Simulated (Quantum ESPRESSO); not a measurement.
# BiClO (P4/nmm): phonons by level of theory, part 4 of 6

Wanted: the same phonon run on BiClO (P4/nmm) at several levels.

Quantum ESPRESSO 7.5; DFT LDA, scalar-relativistic, plane waves, PseudoDojo norm-conserving pseudopotentials.

So far, highest mode moved by the LO-TO term (cm⁻¹): step 7 (the LO-TO splitting (1 0 0)) 447; step 8 (q direction 0×0×1) 530; step 9 (q direction 1×1×1) 507.

### Step 13. Modes with the sum rule, PBE, PseudoDojo NC

Level of this step: DFT PBE, scalar-relativistic, plane waves, PseudoDojo norm-conserving pseudopotentials (Quantum ESPRESSO).

Contents of dynmat.in:

```
&INPUT
  fildyn = 'g.dyn'
  asr    = 'crystal'
  fileig = 'dynmat.eig'
  lperm  = .true.
/
```

Started as:

```
$ dynmat.x -in dynmat.in > dynmat.out
```

The log of the run:

```text
[banners, grids, parts of the stress and lines that vanish by symmetry left out]
[banner, memory and clock lines left out]
Program DYNMAT v.7.5

     Reading Dynamical Matrix from file g.dyn
     ...Force constants read
     ...epsilon and Z* read
     Acoustic Sum Rule: || Z*(ASR) - Z*(orig)|| =    5.664316E-02
     Acoustic Sum Rule: ||dyn(ASR) - dyn(orig)||=    2.303484E-03
     A direction for q was not specified:TO-LO splitting will be absent

     Polarizability (A^3 units)
     multiply by 0.396312 for Clausius-Mossotti correction
        52.425545    0.000000    0.000000
         0.000000   52.425545    0.000000
[...]
IR activities are in (D/A)^2/amu units

# mode   [cm-1]    [THz]      IR
    1     -0.00   -0.0000    0.0000
    2      0.00    0.0000    0.0000
[...]
17    436.34   13.0811    0.0000
   18    473.41   14.1924    8.1483

Electronic dielectric permittivity tensor (relative, adimensional)
[...]
... with zone-center polar mode contributions
[...]
0.000000   75.988198   -0.000000
         0.000000   -0.000000    7.341793

  6) =       2.003121 [THz] =      66.816937 [cm-1]
[end of the log left out, with the tail of the file of modes that dynmat.x writes under the same name]
```

Elapsed: 0.47 s, on 1 thread of Arm Neoverse V2, shared host.

Read from the output:

```
highest optical zone-centre mode (no LO-TO term) : 473.4 cm⁻¹
mean static dielectric constant                  : 53.11
```

Unit eigenvectors of the mass-weighted matrix after the sum rule; no LO-TO term. The modes at Γ (shares of kinetic energy by element, %):

```
mode  frequency (cm⁻¹)  symmetry  Bi %  Cl %  O %
   1               0.0  acoustic    80    14    6
   2               0.0  acoustic    80    14    6
   3               0.0  acoustic    80    14    6
   4              62.9        Eg    97     3    0
   5              62.9        Eg    97     3    0
   6              66.8        Eu    17    81    2
   7              66.8        Eu    17    81    2
   8             106.3        Eg     3    97    0
   9             106.3        Eg     3    97    0
  10             131.6       A1g    60    40    0
  11             135.5       A2u    15    85    0
  12             182.4       A1g    40    60    0
  13             281.3        Eu     3     6   92
  14             281.3        Eu     3     6   92
  15             380.8       B1g     0     0  100
  16             436.3        Eg     0     0  100
  17             436.3        Eg     0     0  100
  18             473.4       A2u     5     1   94
```

Displacements in mode 4 (62.9 cm⁻¹), the largest set to 1:
```
Bi1  1.00  0.66  0.00
Bi2 -1.00 -0.66  0.00
Cl3 -0.43 -0.28  0.00
Cl4  0.43  0.28  0.00
O5   0.04 -0.03  0.00
O6  -0.04  0.03  0.00
```

Displacements in mode 17 (436.3 cm⁻¹), the largest set to 1:
```
Bi1 -0.01  0.00  0.00
Bi2  0.01  0.00  0.00
Cl3 -0.03 -0.01  0.00
Cl4  0.03  0.01  0.00
O5   1.00 -0.31  0.00
O6  -1.00  0.31  0.00
```

With PBE and PseudoDojo NC the highest optical mode lies at 473 cm⁻¹, -0.7 % from the first level, in a cell 16.5 % larger.

### Step 14. A frozen mode, PBE, PseudoDojo NC

The atoms are moved along one mode, by 0.015 Å at most in any Cartesian component, and the restoring forces give its frequency without the response code: a check of the response kernel of this functional.

Contents of frozen.in:

```
&CONTROL
  calculation = 'scf'
  prefix      = 'x'
  outdir      = './tmp'
  pseudo_dir  = './pseudo'
  tprnfor     = .true.
/
&SYSTEM
  ibrav       = 0
  nat         = 6
  ntyp        = 3
  ecutwfc     = 84.0
  occupations = 'fixed'
  nbnd        = 30
/
&ELECTRONS
  conv_thr         = 1.0d-11
  mixing_beta      = 0.7
  electron_maxstep = 100
/
ATOMIC_SPECIES
 Bi    208.9804  Bi.upf
 Cl     35.4500  Cl.upf
 O      15.9990  O.upf
CELL_PARAMETERS angstrom
     3.915690335    0.000000000    0.000000000
     0.000000000    3.915690335    0.000000000
     0.000000000    0.000000000    8.098447658
ATOMIC_POSITIONS crystal
 Bi     0.500000000   0.000000000   0.341654838
 Bi     0.000000000   0.500000000   0.658109194
 Cl     0.000000000   0.500000000   0.170123357
 Cl     0.500000000   0.000000000   0.829596175
 O      0.000000000   0.000000000   0.501852207
 O      0.500000000   0.500000000   0.501852207
K_POINTS automatic
 4 4 2 0 0 0
```

Started as:

```
$ OMP_NUM_THREADS=1 mpirun -n 8 pw.x -nk 8 -in frozen.in > frozen.out
```

The log of the run:

```text
[banners, grids, parts of the stress and lines that vanish by symmetry left out]
[banner, memory and clock lines left out]
Program PWSCF v.7.5

     Message from routine setup:
     using ibrav=0 with symmetry is DISCOURAGED, use correct ibrav instead

     G-vector sticks info

     bravais-lattice index     =            0
     lattice parameter (alat)  =       7.3996  a.u.
     unit-cell volume          =     837.9441 (a.u.)^3
     number of atoms/cell      =            6
     number of atomic types    =            3
     number of electrons       =        56.00
     number of Kohn-Sham states=           30
     kinetic-energy cutoff     =      84.0000  Ry
     charge density cutoff     =     336.0000  Ry
     scf convergence threshold =      1.0E-11
     mixing beta               =       0.7000
     number of iterations used =            8  plain     mixing
     Exchange-correlation= PBE
                           (   1   4   3   4   0   0   0)

     celldm(1)=   7.399582  celldm(2)=   0.000000  celldm(3)=   0.000000
     celldm(4)=   0.000000  celldm(5)=   0.000000  celldm(6)=   0.000000

     crystal axes: (cart. coord. in units of alat)
               a(1) = (   1.000000   0.000000   0.000000 )
               a(2) = (   0.000000   1.000000   0.000000 )
               a(3) = (   0.000000   0.000000   2.068204 )

     reciprocal axes: (cart. coord. in units 2 pi/alat)
               b(1) = (  1.000000  0.000000  0.000000 )
               b(2) = (  0.000000  1.000000  0.000000 )
               b(3) = (  0.000000  0.000000  0.483511 )

     PseudoPot. # 1 for Bi read from file:
     ./pseudo/Bi.upf
     Pseudo is Norm-conserving + core correction, Zval = 15.0
     Using radial grid of 1490 points,  6 beta functions with:
                l(1) =   0
                l(2) =   0
                l(3) =   1
                l(4) =   1
                l(5) =   2
                l(6) =   2

     PseudoPot. # 2 for Cl read from file:
     ./pseudo/Cl.upf
     Pseudo is Norm-conserving + core correction, Zval =  7.0
     Using radial grid of 1028 points,  6 beta functions with:
                l(1) =   0
                l(2) =   0
                l(3) =   1
                l(4) =   1
                l(5) =   2
                l(6) =   2

     PseudoPot. # 3 for O  read from file:
     ./pseudo/O.upf
     Pseudo is Norm-conserving + core correction, Zval =  6.0
     Using radial grid of  936 points,  5 beta functions with:
                l(1) =   0
                l(2) =   0
                l(3) =   1
                l(4) =   1
                l(5) =   2

     atomic species   valence    mass     pseudopotential
     Bi               15.00   208.98040     Bi( 1.00)
     Cl                7.00    35.45000     Cl( 1.00)
     O                 6.00    15.99900     O ( 1.00)

      8 Sym. Ops. (no inversion) found ( 4 have fractional translation)

   Cartesian axes

     site n.     atom                  positions (alat units)
         1        Bi     tau(   1) = (   0.5000000   0.0000000   0.7066120  )
         2        Bi     tau(   2) = (   0.0000000   0.5000000   1.3611043  )
         3        Cl     tau(   3) = (   0.0000000   0.5000000   0.3518499  )
         4        Cl     tau(   4) = (   0.5000000   0.0000000   1.7157744  )
         5        O      tau(   5) = (   0.0000000   0.0000000   1.0379329  )
         6        O      tau(   6) = (   0.5000000   0.5000000   1.0379329  )

     number of k points=    12
                       cart. coord. in units 2pi/alat
        k(    1) = (   0.0000000   0.0000000   0.0000000), wk =   0.0625000
        k(    2) = (   0.0000000   0.0000000  -0.2417556), wk =   0.0625000
        k(    3) = (   0.0000000   0.2500000   0.0000000), wk =   0.2500000
        [... further k-points left out ...]

     Dense  grid:    87241 G-vectors     FFT dimensions: (  48,  48,  90)

     Initial potential from superposition of free atoms

     starting charge      55.9983, renormalised to      56.0000
     Starting wfcs are   34 randomized atomic wfcs

     per-process dynamical memory:    72.2 Mb

     Self-consistent Calculation

     iteration #  1     ecut=    84.00 Ry     beta= 0.70
     Davidson diagonalization with overlap
     ethr =  1.00E-02,  avg # of iterations =  2.0

     total energy              =    -459.42201761 Ry
     estimated scf accuracy    <       1.40549408 Ry

     iteration #  2     ecut=    84.00 Ry     beta= 0.70
     Davidson diagonalization with overlap
     ethr =  2.51E-03,  avg # of iterations =  4.4

     total energy              =    -458.62744814 Ry
     estimated scf accuracy    <       7.65820264 Ry

     iteration #  3     ecut=    84.00 Ry     beta= 0.70
     Davidson diagonalization with overlap
     ethr =  2.51E-03,  avg # of iterations =  4.5

     total energy              =    -460.08726644 Ry
     estimated scf accuracy    <       0.88546444 Ry

     iteration #  4     ecut=    84.00 Ry     beta= 0.70
     Davidson diagonalization with overlap
     ethr =  1.58E-03,  avg # of iterations =  2.0

     total energy              =    -460.15926813 Ry
     estimated scf accuracy    <       0.08821894 Ry

     iteration #  5     ecut=    84.00 Ry     beta= 0.70
     Davidson diagonalization with overlap
     ethr =  1.58E-04,  avg # of iterations =  3.5

     total energy              =    -460.17023146 Ry
     estimated scf accuracy    <       0.00507990 Ry

     iteration #  6     ecut=    84.00 Ry     beta= 0.70
     Davidson diagonalization with overlap
     ethr =  9.07E-06,  avg # of iterations =  4.4

     total energy              =    -460.17189231 Ry
     estimated scf accuracy    <       0.00091699 Ry

     iteration #  7     ecut=    84.00 Ry     beta= 0.70
     Davidson diagonalization with overlap
     ethr =  1.64E-06,  avg # of iterations =  3.2

     total energy              =    -460.17198553 Ry
     estimated scf accuracy    <       0.00008294 Ry

     iteration #  8     ecut=    84.00 Ry     beta= 0.70
     Davidson diagonalization with overlap
     ethr =  1.48E-07,  avg # of iterations =  3.4

     total energy              =    -460.17200081 Ry
     estimated scf accuracy    <       0.00000446 Ry

     iteration #  9     ecut=    84.00 Ry     beta= 0.70
     Davidson diagonalization with overlap
     ethr =  7.96E-09,  avg # of iterations =  2.6

     total energy              =    -460.17200051 Ry
     estimated scf accuracy    <       0.00000402 Ry

     iteration # 10     ecut=    84.00 Ry     beta= 0.70
     Davidson diagonalization with overlap
     ethr =  7.18E-09,  avg # of iterations =  2.2

     total energy              =    -460.17200073 Ry
     estimated scf accuracy    <       0.00000069 Ry

     iteration # 11     ecut=    84.00 Ry     beta= 0.70
     Davidson diagonalization with overlap
     ethr =  1.22E-09,  avg # of iterations =  3.7

     total energy              =    -460.17200084 Ry
     estimated scf accuracy    <       0.00000013 Ry

     iteration # 12     ecut=    84.00 Ry     beta= 0.70
     Davidson diagonalization with overlap
     ethr =  2.28E-10,  avg # of iterations =  2.8

     total energy              =    -460.17200086 Ry
     estimated scf accuracy    <       0.00000009 Ry

     iteration # 13     ecut=    84.00 Ry     beta= 0.70
     Davidson diagonalization with overlap
     ethr =  1.61E-10,  avg # of iterations =  2.0

     total energy              =    -460.17200086 Ry
     estimated scf accuracy    <       0.00000001 Ry

     iteration # 14     ecut=    84.00 Ry     beta= 0.70
     Davidson diagonalization with overlap
     ethr =  2.37E-11,  avg # of iterations =  3.0

     total energy              =    -460.17200086 Ry
     estimated scf accuracy    <          3.8E-10 Ry

     iteration # 15     ecut=    84.00 Ry     beta= 0.70
     Davidson diagonalization with overlap
     ethr =  6.80E-13,  avg # of iterations =  4.5

     total energy              =    -460.17200086 Ry
     estimated scf accuracy    <          1.9E-10 Ry

     iteration # 16     ecut=    84.00 Ry     beta= 0.70
     Davidson diagonalization with overlap
     ethr =  3.41E-13,  avg # of iterations =  2.0

     total energy              =    -460.17200086 Ry
     estimated scf accuracy    <          3.8E-11 Ry

     iteration # 17     ecut=    84.00 Ry     beta= 0.70
     Davidson diagonalization with overlap
     ethr =  1.00E-13,  avg # of iterations =  3.6

     End of self-consistent calculation

          k = 0.0000 0.0000 0.0000 ( 10841 PWs)   bands (ev):

   -15.5291 -15.3908 -15.3801 -15.3801 -15.3386 -15.3351 -15.3001 -15.2741
   -15.2741 -15.2361 -11.7520  -9.3347  -6.9884  -6.8930  -2.8521  -0.6224
     2.1475   2.1475   4.8358   4.9399   4.9399   4.9409   5.3114   5.3114
     5.4142   5.4142   5.5178   5.7358   9.1350   9.7662

          k = 0.0000 0.0000-0.2418 ( 10868 PWs)   bands (ev):

   -15.5291 -15.3908 -15.3801 -15.3801 -15.3386 -15.3351 -15.3001 -15.2741
   -15.2741 -15.2361 -11.7512  -9.3347  -7.1211  -6.7524  -2.8409  -0.6672
     2.1556   2.1556   4.7247   4.8105   4.8105   4.8354   5.3055   5.3055
     5.5599   5.5599   5.8109   5.9442   8.9697   9.3135

     [... levels at further k-points left out ...]

     highest occupied, lowest unoccupied level (ev):     6.3521    8.9697

!    total energy              =    -460.17200086 Ry
     estimated scf accuracy    <          7.6E-12 Ry

     The total energy is the sum of the following terms:
     one-electron contribution =    -231.79113039 Ry
     hartree contribution      =     148.03156255 Ry
     xc contribution           =    -121.36293484 Ry
     ewald contribution        =    -255.04949818 Ry

     convergence has been achieved in  17 iterations

     Forces acting on atoms (cartesian axes, Ry/au):

     atom    1 type  1   force =     0.00000000    0.00000000    0.00631329
     atom    2 type  1   force =     0.00000000    0.00000000    0.00649583
     atom    3 type  2   force =     0.00000000    0.00000000    0.00127160
     atom    4 type  2   force =     0.00000000    0.00000000    0.00131535
     atom    5 type  3   force =     0.00000000    0.00000000   -0.00769804
     atom    6 type  3   force =     0.00000000    0.00000000   -0.00769804

     Total force =     0.014280     Total SCF correction =     0.000016

     XML data file, charge density, pseudopotentials, collected wavefunctions
```

It took 19 s on 8 MPI ranks.

Numbers from this step:

```yaml
gap_on_the_k_mesh: 2.618 eV
frequency_from_the_forces: 473.6 cm⁻¹
frequency_from_linear_response: 473.4 cm⁻¹
```

The forces give 473.6 cm⁻¹ against 473.4 cm⁻¹ from linear response after the sum rule and 474.6 cm⁻¹ before it.

### Step 15. A frozen mode, PBE, PseudoDojo NC

The atoms are moved along one mode, by 0.015 Å at most in any Cartesian component, and the restoring forces give its frequency without the response code: a check of the response kernel of this functional.

Edit frozen.in of step 14 so:

```diff
@@ -29,8 +29,8 @@
 ATOMIC_POSITIONS crystal
- Bi     0.500000000   0.000000000   0.341654838
- Bi     0.000000000   0.500000000   0.658109194
- Cl     0.000000000   0.500000000   0.170123357
- Cl     0.500000000   0.000000000   0.829596175
- O      0.000000000   0.000000000   0.501852207
- O      0.500000000   0.500000000   0.501852207
+ Bi     0.503830742   0.002526365   0.341772822
+ Bi    -0.003830742   0.497473635   0.658227178
+ Cl    -0.001649911   0.498911795   0.170263591
+ Cl     0.501649911   0.001088205   0.829736409
+ O      0.000161984  -0.000107195   0.500000000
+ O      0.499838016   0.500107195   0.500000000
 K_POINTS automatic
```

The log of the run:

```text
[banners, grids, parts of the stress and lines that vanish by symmetry left out]
[banner, memory and clock lines left out]
Program PWSCF v.7.5

[...]
kinetic-energy cutoff     =      84.0000  Ry
     charge density cutoff     =     336.0000  Ry
     scf convergence threshold =      1.0E-11
[...]
Exchange-correlation= PBE
                           (   1   4   3   4   0   0   0)
[...]
2 Sym. Ops., with inversion, found ( 1 have fractional translation)
[...]
number of k points=    20
[...]
End of self-consistent calculation
[...]
highest occupied, lowest unoccupied level (ev):     6.3163    8.9709
!    total energy              =    -460.17215977 Ry
[...]
convergence has been achieved in  16 iterations
[...]
atom    1 type  1   force =    -0.00177640   -0.00117058   -0.00010225
     atom    2 type  1   force =     0.00177640    0.00117058    0.00010225
     atom    3 type  2   force =     0.00013133    0.00008685   -0.00003060
     atom    4 type  2   force =    -0.00013133   -0.00008685    0.00003060
     atom    5 type  3   force =    -0.00000473    0.00000474    0.00002255
     atom    6 type  3   force =     0.00000473   -0.00000474   -0.00002255
     Total force =     0.003021     Total SCF correction =     0.000011

     XML data file, charge density, pseudopotentials, collected wavefunctions
```

It took 25 s on 8 MPI ranks; 3.4 min of CPU time.

Read from the output:

| Item | Value |
| --- | --- |
| gap on the k-mesh | 2.655 eV |
| frequency from the forces | 62.9 cm⁻¹ |
| frequency from linear response | 62.9 cm⁻¹ |

The forces give 62.9 cm⁻¹ against 62.9 cm⁻¹ from linear response after the sum rule.

### Step 16. The LO-TO splitting (0 0 1)

Contents of dynmat.in:

```
&INPUT
  fildyn = 'g.dyn'
  asr    = 'crystal'
  fileig = 'dynmat.eig'
  q(1)   = 0.0
  q(2)   = 0.0
  q(3)   = 1.0
/
```

Started as:

```
$ dynmat.x -in dynmat.in > dynmat.out
```

The log of the run:

```text
[banners, grids, parts of the stress and lines that vanish by symmetry left out]
[banner, memory and clock lines left out]
Program DYNMAT v.7.5

     Reading Dynamical Matrix from file g.dyn
     ...Force constants read
     ...epsilon and Z* read
     Acoustic Sum Rule: || Z*(ASR) - Z*(orig)|| =    5.664316E-02
     Acoustic Sum Rule: ||dyn(ASR) - dyn(orig)||=    2.303484E-03

     Polarizability (A^3 units)
     multiply by 0.396312 for Clausius-Mossotti correction
        52.425545    0.000000    0.000000
         0.000000   52.425545    0.000000
         0.000000    0.000000   30.613611

     IR activities are in (D/A)^2/amu units

# mode   [cm-1]    [THz]      IR
    1     -0.00   -0.0000    0.0000
    2     -0.00   -0.0000    0.0000
[...]
17    436.34   13.0811    0.0000
   18    509.91   15.2868    8.9336

[end of the log left out, with the tail of the file of modes that dynmat.x writes under the same name]
```

Elapsed: 0.47 s, on 1 thread.

Numbers from this step:

```
highest mode moved by the LO-TO term : 509.9 cm⁻¹
```

Zone-centre frequencies as printed; negative means imaginary. Modes:

```
mode  frequency (cm⁻¹)
   1                 0
   2                 0
   3                 0
   4             62.87
   5             62.87
   6             66.82
   7             66.82
   8             106.3
   9             106.3
  10             131.6
  11             168.4
  12             182.4
  13             281.3
  14             281.3
  15             380.8
  16             436.3
  17             436.3
  18             509.9
```

The field moves 2 modes; the highest of them now lies at 510 cm⁻¹, where the highest that moved away lay at 473.

[end of part 4 of 6]

[Host names and launcher messages were left out of these logs when they were recorded.]

[Logs are printed without paths, hosts, clocks, repeated set-up lines and the standing remarks that a program may print on its own settings, such as how far it seeks lower states.]

[Hosts, paths, dates, database ids (printed as entryN), source tags and the programs' standing remarks are cut or masked in the printed files.]
